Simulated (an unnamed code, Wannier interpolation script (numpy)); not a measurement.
# Strain and the Hall conductivities of ZnAg

Aim: follow the Hall conductivities of ZnAg as the cell is strained.

Method: PBE, plane waves, spinors with spin–orbit coupling; Wannier interpolation on the unnamed code's states.

## Step 1: The starting structure

It takes space group Cmmm (No. 65, orthorhombic). Conventional cell: a = 3.102 Å, b = 4.599 Å, c = 4.429 Å, α = 90.00°, β = 90.00°, γ = 90.00°. Nearest to Zn lie 4 Ag at 2.70 Å and 4 Zn at 2.77 Å. Nearest to Ag lie 4 Zn at 2.70 Å and 4 Ag at 2.77 Å. Farther neighbours are not listed.

The cell is taken from the Materials Project. The cell comes from a database of computed structures and need not be a phase that has been made.

## Step 2: SCF on spinors, the unnamed code

Without spin–orbit coupling the spin Hall conductivity of a non-magnetic crystal vanishes, so the run uses two-component states. It also sets the energy scale for the windows of the Wannier step. A path through the zone is solved too, as a test for the model.

Input file input.yaml:

```yaml
crystal:
  lattice:
    - [1.55083222, -2.29968166, 0.0]
    - [1.55083222, 2.29968166, 0.0]
    - [0.0, 0.0, 4.42916164]
  atoms:
    - { symbol: Zn, position: [0.5, 0.5, 0.5] }
    - { symbol: Ag, position: [0.0, 0.0, 0.0] }
kpoints:
  mp_grid: { grid: [8, 8, 5] }
  band_path:
    path:
      - [0.0, 0.0, 0.0]
      - [-0.5, 0.5, 0.0]
      - [-0.3636931229, 0.6363068771, 0.0]
      - [0.3636931229, 0.3636931229, 0.0]
      - [0.0, 0.0, 0.0]
      - [0.0, 0.0, 0.5]
    npoints: 15
scf:
  occupations: { method: fermi_dirac, width: 0.05 }
  n_extra_bands: 15
  max_iter: 120
hamiltonian:
  xc: pbe
magnetization:
  noncollinear: true
  spin_orbit: true
output:
  write_bands: true
  eigenvalues: true
checkpoint:
  write: ck
```

The run is started by

```
dft run input.yaml --threads 4 --pin off --max-ram 9216MiB --backend cpu --events-out ev --progress --plain --runs-dir out
```

Numbers of over 12 decimals in the logs are rounded to 6 here.

Output:

```text
scf.n_extra_bands = 15 over 31 filled bands (N_el = 31.0): the run solves 46 bands
Engine: dft, x86_64-unknown-linux-gnu
Pseudopotentials: kind: paw_fr
Pseudopotential: Zn, paw_fr, valence charge 12, recommended cutoff 420 eV (normal), Zn.paw#standard-fr
Pseudopotential: Ag, paw_fr, valence charge 19, recommended cutoff 420 eV (normal), Ag.paw#standard-fr
Functional definition: PBE
[...]
k-point 0: bands = [... 27 lower, 10.7949, 11.0737, 11.0737, 13.4724, 13.4724, 16.9413, 16.9413, 27.3851, ... 11 higher]
  k-point 1: bands = [... 27 lower, 10.7130, 11.0427, 11.0427, 11.7606, 11.7606, 19.2826, 19.2826, 27.8988, ... 11 higher]
  k-point 2: bands = [... 27 lower, 10.4425, 10.6679, 10.6679, 11.0127, 11.0127, 23.1533, 23.1533, 27.7061, ... 11 higher]
  k-point 62: bands = [... 27 lower, 11.8244, 15.2287, 15.2287, 15.2816, 15.2816, 17.3357, 17.3357, 18.6591, ... 11 higher]
[key lines of the parts left out:]
SCF converged after 8 iterations
Magnetization: |M| = 0.0000 μB,  M = (+0.0000, +0.0000, +0.0000) μB
Free energy (F): -10912.027988 eV
Fermi energy:    15.134434 eV
```

Elapsed: 4.7 s, on 4 threads of Intel Xeon Platinum 8488C (Sapphire Rapids), shared host; peak memory 0.61 GiB.

This step gave:

- Fermi energy: 15.13 eV

The run, held to time reversal, converged; its Fermi energy lies at 15.13 eV on this program's zero.

## Step 3: The Wannier set

Hall sums need up to millions of k-points, far too many to solve directly. Wannier functions carry the Hamiltonian from a coarse mesh to any point. States in the frozen window are kept exactly on the mesh, and the wide outer window gives the s and p orbitals states to project on.

Trial orbitals: Zn 4s, Zn 4p, Zn 3d, Ag 5s, Ag 5p and Ag 4d (36 spinor functions). The windows are counted from the Fermi energy of the run before: outer to 39.5 eV above it, frozen to 3.0 eV.

input.yaml, the sections that differ from step 2:

```yaml
kpoints:
  mp_grid: { grid: [8, 8, 5] }
checkpoint:
  read: ck
output:
  wannier:
    kmesh: [5, 5, 3]
    projections:
      - { species: Zn, l: s, shell: 4 }
      - { species: Zn, l: p, shell: 4 }
      - { species: Zn, l: d, shell: 3 }
      - { species: Ag, l: s, shell: 5 }
      - { species: Ag, l: p, shell: 5 }
      - { species: Ag, l: d, shell: 4 }
    seedname: w
    disentanglement: { window: [5.33, 54.65], frozen_window: [5.33, 18.13] }
# crystal, scf, hamiltonian, magnetization: as in step 2
```

Output:

```text
Zn: the file doesn't list 4p, so it is added from the neutral free atom; the dataset's partial waves leave at most 2.0e-4 of an orbital's norm unspanned inside its sphere
Ag: the file doesn't list 5p, so it is added from the neutral free atom; the dataset's partial waves leave at most 1.1e-2 of an orbital's norm unspanned inside its sphere
[...]
Crystal: 2 atoms, lattice volume = 31.593 Å³
[...]
k-point 0: bands = [... 27 lower, 10.7948, 11.0737, 11.0737, 13.4724, 13.4724, 16.9413, 16.9413, 27.3851, ... 11 higher]
  k-point 1: bands = [... 27 lower, 10.7130, 11.0426, 11.0426, 11.7605, 11.7605, 19.2826, 19.2826, 27.8988, ... 11 higher]
  k-point 2: bands = [... 27 lower, 10.4424, 10.6678, 10.6678, 11.0126, 11.0126, 23.1533, 23.1533, 27.7061, ... 11 higher]
  k-point 62: bands = [... 27 lower, 11.8244, 15.2287, 15.2287, 15.2816, 15.2816, 17.3357, 17.3357, 18.6590, ... 11 higher]
[key lines of the parts left out:]
SCF converged after 3 iterations
Magnetization: |M| = 0.0000 μB,  M = (+0.0000, +0.0000, +0.0000) μB
Free energy (F): -10912.027988 eV
Fermi energy:    15.134417 eV
```

Wall time 13 s (4 threads); peak memory 0.74 GiB; 39 s of CPU time.

The run wrote the overlaps, projections and energies for the next step.

## Step 4: Sums over the zone

The spin Berry curvature peaks sharply where spin–orbit coupling splits states near the Fermi energy, so the sum is repeated on finer meshes, and a temperature smooths the occupation step.

A script picks the subspace from the projections, lowers the spread by a short descent, and takes spin and orbital operators from the orthonormalised projections. Pairs of states closer than 0.02 eV are damped in the spin and orbital sums (the key broadening serves the optics alone). Meshes are rounded to multiples of the Wannier mesh, and the results are averaged over the point group, which imposes its zeros and equalities. The tops of the windows are set anew from the energies on the Wannier mesh. The key l_leaves_out drops the listed p shells from the orbital operator. 

Input file berry.in:

```
seed = w
model = projections
fermi_energy = 15.13443
temperature = 100
threads = 4
electrons = 23
meshes = 20 20 12  40 40 24  60 60 36
reduce_mesh = true
outer_window = 5.33 52.99
frozen_window = 5.33 18.13
subspace_iterations = 15
spread_steps = 150
start = atomic
l_leaves_out = 2 5  # p shells of the metals
broadening = 0.1
bands_file = bands.tsv
path = 0 0 0  -0.5 0.5 0  -0.36369312 0.63630688 0  0.36369312 0.36369312 0  0 0 0  0 0 0.5
check_window = 1.5
```

The run is started by

```
python berry.py berry.in
```

Output:

```text
Wannier interpolation of Berry-phase quantities

 bands 82, functions 36, k-points 75 (5 5 3), neighbours 8
 states in the outer window: 64 to 72; frozen: 22 to 26
 subspace: Omega_I = 21.6860 A^2 after 15 iterations; least singular value of the projections 9.02e-02; spread descent 40 steps; share on the trial orbitals 0.9912
 total spread 35.4172 A^2
   n      centre (A)                     spread (A^2)
   1    1.5508    0.0000    2.2146     1.4744
   2    1.5508    0.0000    2.2146     1.4744
   3    1.5508    0.0000    2.2146     1.4692
   4    1.5508    0.0000    2.2146     1.4692
   5    1.5508    0.0000    2.2146     1.5267
   6    1.5508    0.0000    2.2146     1.5267
[...]
sums are averaged over 16 operations of the point group (8 with time reversal)
 Fermi level of the model for 23 electrons at 100 K: 14.8858 eV (-249 meV from the typed one)

 bands on the path within 1.5 eV of the Fermi level: miss against the run's own, r.m.s. 72.5 meV, largest 207 meV (272 levels)
 model ready after 12 s

 anomalous Hall conductivity at the Fermi level (S/cm)
   mesh            T = 0: yz          zx          xy    |  T: yz          zx          xy       seconds   points summed
   20   20   12          0.0         0.0         0.0  |         0.0         0.0         0.0       4.2      4800
   40   40   24          0.0         0.0         0.0  |         0.0         0.0         0.0       6.0      7875
   60   60   36          0.0         0.0         0.0  |         0.0         0.0         0.0      16.4     22575
 mesh 20 20 12: spin Hall z:xy x:yz y:zx      32.9      31.0      34.0; orbital     163.3      34.8     502.6; Nernst   0.000   0.000   0.000
 mesh 40 40 24: spin Hall z:xy x:yz y:zx      34.6      30.8      33.7; orbital     156.7      36.2     510.1; Nernst   0.000   0.000   0.000
 mesh 60 60 36: spin Hall z:xy x:yz y:zx      34.2      29.4      33.8; orbital     159.6      28.6     488.9; Nernst   0.000   0.000   0.000
 largest part removed by the averaging on the shifted mesh 20 20 12 (noise of model and mesh): ahc 0, shc 8, ohc 87

 at the Fermi level, T = 100 K: states below 23.003, density of states 0.457 /eV a cell
[...]
plasma energies xx yy zz (eV):    8.204    9.462    9.211
[...]
spin Hall conductivity ((hbar/e) S/cm); rows current, columns field
   x         0.0        0.0        0.0
             0.0        0.0       29.4
             0.0      -29.1        0.0
   y         0.0        0.0      -33.1
             0.0        0.0        0.0
            33.8        0.0        0.0
   z         0.0       34.2        0.0
           -33.4        0.0        0.0
             0.0        0.0        0.0
 orbital (atom-centred) Hall conductivity ((hbar/e) S/cm); rows current, columns field
   x         0.0        0.0        0.0
             0.0        0.0       28.6
             0.0     -423.0        0.0
   y         0.0        0.0      -72.1
             0.0        0.0        0.0
           488.9        0.0        0.0
   z         0.0      159.6        0.0
           -35.3        0.0        0.0
             0.0        0.0        0.0
[...]
done after 39 s
```

It took 39 s on 4 threads; peak memory 0.38 GiB.

The model misses the run's bands near the Fermi energy by more than 50 meV r.m.s. or 400 meV, so its sums are not taken as properties.

Read from the output:

| Item | Value |
| --- | --- |
| least singular value of the projections | 0.09018 |
| miss along the path near the Fermi energy, r.m.s. | 0.07247 eV |
| miss along the path near the Fermi energy, largest | 0.2073 eV |

## Step 5: Self-consistent run, the unnamed code

The cell is changed (volume strain +0.030, counted from the unstrained cell), and the chain is run anew.

The cell differs from the one that the last finished run ended in (a 2.774 → 2.801 Å, b 2.774 → 2.801 Å, c 4.429 → 4.473 Å).

input.yaml, the sections that differ from step 3:

```yaml
crystal:
  lattice:
    - [1.56618799, -2.32245227, 0.0]
    - [1.56618799, 2.32245227, 0.0]
    - [0.0, 0.0, 4.47301758]
  atoms:
    - { symbol: Zn, position: [0.5, 0.5, 0.5] }
    - { symbol: Ag, position: [0.0, 0.0, 0.0] }
kpoints:
  mp_grid: { grid: [8, 8, 5] }
  band_path:
    path:
      - [0.0, 0.0, 0.0]
      - [-0.5, 0.5, 0.0]
      - [-0.3636931221, 0.6363068779, 0.0]
      - [0.3636931221, 0.3636931221, 0.0]
      - [0.0, 0.0, 0.0]
      - [0.0, 0.0, 0.5]
    npoints: 15
output:
  write_bands: true
  eigenvalues: true
checkpoint:
  write: ck
# scf, hamiltonian, magnetization: as in step 3
```

The run is started by

```
dft run input.yaml --threads 4 --pin off --max-ram 9216MiB --backend cpu --events-out ev --progress --plain --runs-dir out
```

Output:

```text
[...]
Crystal: 2 atoms, lattice volume = 32.540 Å³
Basis set: ecut = 420 eV, 625 PW (Γ)
Bands: 46, of which v1, the nominal top of the filled ones, is band 31 counted from 1 (30 counted from 0)
Symmetry: 8 space group operations + 8 with time reversal
[...]
k-points: 63 of 320
Projection manifold: j_resolved (fully-relativistic pseudo-atomic orbitals)
[...]
k-point 0: bands = [... 27 lower, 10.2708, 10.5506, 10.5506, 12.9957, 12.9957, 16.2473, 16.2473, 26.5614, ... 11 higher]
  k-point 1: bands = [... 27 lower, 10.1958, 10.5224, 10.5224, 11.2800, 11.2800, 18.5852, 18.5852, 27.0592, ... 11 higher]
  k-point 2: bands = [... 27 lower, 9.9454, 10.1665, 10.1665, 10.4942, 10.4942, 22.4142, 22.4142, 26.8908, ... 11 higher]
  k-point 62: bands = [... 27 lower, 11.2608, 14.6311, 14.6311, 14.6967, 14.6967, 16.7452, 16.7452, 17.9594, ... 11 higher]
[key lines of the parts left out:]
SCF converged after 8 iterations
Magnetization: |M| = 0.0000 μB,  M = (+0.0000, +0.0000, +0.0000) μB
Free energy (F): -10912.040269 eV
Fermi energy:    14.551476 eV
```

Wall time 5.1 s (4 threads); peak memory 0.61 GiB.

Read from the output:

```
Fermi energy : 14.55 eV
```

The run, held to time reversal, converged; its Fermi energy lies at 14.55 eV on this program's zero.

## Step 6: Overlaps and projections

The Wannier step is made anew for this run.

Trial orbitals: Zn 4s, Zn 4p, Zn 3d, Ag 5s, Ag 5p and Ag 4d (36 spinor functions). The windows are counted from the Fermi energy of the run before: outer to 38.8 eV above it, frozen to 3.0 eV.

input.yaml, the sections that differ from step 5:

```yaml
kpoints:
  mp_grid: { grid: [8, 8, 5] }
checkpoint:
  read: ck
output:
  wannier:
    kmesh: [5, 5, 3]
    projections:
      - { species: Zn, l: s, shell: 4 }
      - { species: Zn, l: p, shell: 4 }
      - { species: Zn, l: d, shell: 3 }
      - { species: Ag, l: s, shell: 5 }
      - { species: Ag, l: p, shell: 5 }
      - { species: Ag, l: d, shell: 4 }
    seedname: w
    disentanglement: { window: [4.99, 53.3], frozen_window: [4.99, 17.55] }
# crystal, scf, hamiltonian, magnetization: as in step 5
```

Output:

```text
[...]
Crystal: 2 atoms, lattice volume = 32.540 Å³
Basis set: ecut = 420 eV, 625 PW (Γ)
Bands: 46, of which v1, the nominal top of the filled ones, is band 31 counted from 1 (30 counted from 0)
Symmetry: 8 space group operations + 8 with time reversal
[...]
k-points: 63 of 320
Projection manifold: j_resolved (fully-relativistic pseudo-atomic orbitals)
[...]
k-point 0: bands = [... 27 lower, 10.2707, 10.5505, 10.5505, 12.9957, 12.9957, 16.2473, 16.2473, 26.5614, ... 11 higher]
  k-point 1: bands = [... 27 lower, 10.1957, 10.5223, 10.5223, 11.2800, 11.2800, 18.5852, 18.5852, 27.0592, ... 11 higher]
  k-point 2: bands = [... 27 lower, 9.9453, 10.1664, 10.1664, 10.4941, 10.4941, 22.4141, 22.4141, 26.8908, ... 11 higher]
  k-point 62: bands = [... 27 lower, 11.2607, 14.6312, 14.6312, 14.6967, 14.6967, 16.7452, 16.7452, 17.9594, ... 11 higher]
[key lines of the parts left out:]
SCF converged after 3 iterations
Magnetization: |M| = 0.0000 μB,  M = (+0.0000, +0.0000, +0.0000) μB
Free energy (F): -10912.040269 eV
Fermi energy:    14.551460 eV
```

It took 13 s on 4 threads; peak memory 0.78 GiB.

The run wrote the overlaps, projections and energies for the next step.

## Step 7: Berry-phase sums

The script again builds its own model from the overlaps and sums it.

Input file berry.in:

```
seed = w
model = projections
fermi_energy = 14.55148
temperature = 100
threads = 4
electrons = 23
meshes = 20 20 12  40 40 24  60 60 36
reduce_mesh = true
outer_window = 4.99 51.72
frozen_window = 4.99 17.55
subspace_iterations = 15
spread_steps = 150
start = atomic
broadening = 0.1
bands_file = bands.tsv
path = 0 0 0  -0.5 0.5 0  -0.36369312 0.63630688 0  0.36369312 0.36369312 0  0 0 0  0 0 0.5
check_window = 1.5
```

The run is started by

```
python berry.py berry.in
```

Output:

```text
Wannier interpolation of Berry-phase quantities

 bands 82, functions 36, k-points 75 (5 5 3), neighbours 8
 states in the outer window: 62 to 72; frozen: 22 to 26
 subspace: Omega_I = 21.8917 A^2 after 15 iterations; least singular value of the projections 9.34e-02; spread descent 40 steps; share on the trial orbitals 0.9912
 total spread 35.7700 A^2
   n      centre (A)                     spread (A^2)
   1    1.5662    0.0000    2.2365     1.4899
   2    1.5662    0.0000    2.2365     1.4899
   3    1.5662    0.0000    2.2365     1.4862
   4    1.5662    0.0000    2.2365     1.4862
   5    1.5662    0.0000    2.2365     1.5504
   6    1.5662    0.0000    2.2365     1.5504
[...]
sums are averaged over 16 operations of the point group (8 with time reversal)
 Fermi level of the model for 23 electrons at 100 K: 14.3155 eV (-236 meV from the typed one)

 bands on the path within 1.5 eV of the Fermi level: miss against the run's own, r.m.s. 75.5 meV, largest 223 meV (274 levels)
 model ready after 12 s

 anomalous Hall conductivity at the Fermi level (S/cm)
   mesh            T = 0: yz          zx          xy    |  T: yz          zx          xy       seconds   points summed
   20   20   12          0.0         0.0         0.0  |         0.0         0.0         0.0       3.6      4800
   40   40   24          0.0         0.0         0.0  |         0.0         0.0         0.0       6.2      7875
   60   60   36          0.0         0.0         0.0  |         0.0         0.0         0.0      16.6     22575
 mesh 20 20 12: spin Hall z:xy x:yz y:zx      29.9      30.7      33.5; orbital    -258.0    -350.6     584.7; Nernst   0.000   0.000   0.000
 mesh 40 40 24: spin Hall z:xy x:yz y:zx      32.2      30.2      33.6; orbital    -284.3    -348.4     463.0; Nernst   0.000   0.000   0.000
 mesh 60 60 36: spin Hall z:xy x:yz y:zx      32.2      29.1      33.6; orbital    -313.6    -349.7     335.6; Nernst   0.000   0.000   0.000
 largest part removed by the averaging on the shifted mesh 20 20 12 (noise of model and mesh): ahc 0, shc 6, ohc 423

 at the Fermi level, T = 100 K: states below 23.004, density of states 0.514 /eV a cell
[...]
plasma energies xx yy zz (eV):    8.620   10.324    8.628
[...]
spin Hall conductivity ((hbar/e) S/cm); rows current, columns field
   x         0.0        0.0        0.0
             0.0        0.0       29.1
             0.0      -28.8        0.0
   y         0.0        0.0      -33.0
             0.0        0.0        0.0
            33.6        0.0        0.0
   z         0.0       32.2        0.0
           -31.5        0.0        0.0
             0.0        0.0        0.0
 orbital (atom-centred) Hall conductivity ((hbar/e) S/cm); rows current, columns field
   x         0.0        0.0        0.0
             0.0        0.0     -349.7
             0.0      -39.5        0.0
   y         0.0        0.0      367.3
             0.0        0.0        0.0
           335.6        0.0        0.0
   z         0.0     -313.6        0.0
           452.3        0.0        0.0
             0.0        0.0        0.0
[...]
done after 38 s
```

It took 39 s on 4 threads; peak memory 0.38 GiB; 2.1 min of CPU time.

The model misses the run's bands near the Fermi energy by more than 50 meV r.m.s. or 400 meV, so its sums are not taken as properties.

This step gave:

```yaml
least_singular_value_of_the_projections: 0.09344
miss_along_the_path_near_the_fermi_energy_r_m_s: 0.07545 eV
miss_along_the_path_near_the_fermi_energy_largest: 0.2231 eV
```

## Step 8: Self-consistent run, the unnamed code

The cell is changed (volume strain -0.030, counted from the unstrained cell), and the chain is run anew.

The cell differs from the one that the last finished run ended in (a 2.801 → 2.746 Å, b 2.801 → 2.746 Å, c 4.473 → 4.384 Å).

input.yaml, the sections that differ from step 6:

```yaml
crystal:
  lattice:
    - [1.53516618, -2.27645096, 0.0]
    - [1.53516618, 2.27645096, 0.0]
    - [0.0, 0.0, 4.38441957]
  atoms:
    - { symbol: Zn, position: [0.5, 0.5, 0.5] }
    - { symbol: Ag, position: [0.0, 0.0, 0.0] }
kpoints:
  mp_grid: { grid: [8, 8, 5] }
  band_path:
    path:
      - [0.0, 0.0, 0.0]
      - [-0.5, 0.5, 0.0]
      - [-0.3636931238, 0.6363068762, 0.0]
      - [0.3636931238, 0.3636931238, 0.0]
      - [0.0, 0.0, 0.0]
      - [0.0, 0.0, 0.5]
    npoints: 15
output:
  write_bands: true
  eigenvalues: true
checkpoint:
  write: ck
# scf, hamiltonian, magnetization: as in step 6
```

The run is started by

```
dft run input.yaml --threads 4 --pin off --max-ram 9216MiB --backend cpu --events-out ev --progress --plain --runs-dir out
```

Output:

```text
[...]
Crystal: 2 atoms, lattice volume = 30.645 Å³
Basis set: ecut = 420 eV, 617 PW (Γ)
Bands: 46, of which v1, the nominal top of the filled ones, is band 31 counted from 1 (30 counted from 0)
Symmetry: 8 space group operations + 8 with time reversal
[...]
k-points: 63 of 320
Projection manifold: j_resolved (fully-relativistic pseudo-atomic orbitals)
[...]
k-point 0: bands = [... 27 lower, 11.3524, 11.6297, 11.6297, 13.9802, 13.9802, 17.6800, 17.6800, 28.2545, ... 11 higher]
  k-point 1: bands = [... 27 lower, 11.2630, 11.5954, 11.5954, 12.2717, 12.2717, 20.0246, 20.0246, 28.7795, ... 11 higher]
  k-point 2: bands = [... 27 lower, 10.9697, 11.2002, 11.2002, 11.5633, 11.5633, 23.9363, 23.9363, 28.5687, ... 11 higher]
  k-point 62: bands = [... 27 lower, 12.4236, 15.8190, 15.8190, 15.9498, 15.9498, 17.9651, 17.9651, 19.4037, ... 11 higher]
[key lines of the parts left out:]
SCF converged after 8 iterations
Magnetization: |M| = 0.0000 μB,  M = (+0.0000, +0.0000, +0.0000) μB
Free energy (F): -10911.996374 eV
Fermi energy:    15.751821 eV
```

Elapsed: 4.8 s, on 4 threads; peak memory 0.6 GiB; 17 s of CPU time.

This step gave:

* Fermi energy: 15.75 eV

The run, held to time reversal, converged; its Fermi energy lies at 15.75 eV on this program's zero.

(Continued in part 2 of 2.)

[Logs and program files are shortened in this print: banners, set-up blocks, solver, clock and traceback lines can be left out without a mark of their own.]

[Logs are printed without paths, hosts, clocks, repeated set-up lines and the standing remarks that a program may print on its own settings, such as how far it seeks lower states.]

[Hosts, paths, dates, database ids (printed as entryN), source tags and the programs' standing remarks are cut or masked in the printed files.]

[Where a cell is said to come from a database of computed structures, the database is the Materials Project.]

[Lattice constants of own cells that a recipe calls measured were typed without a cited source.]
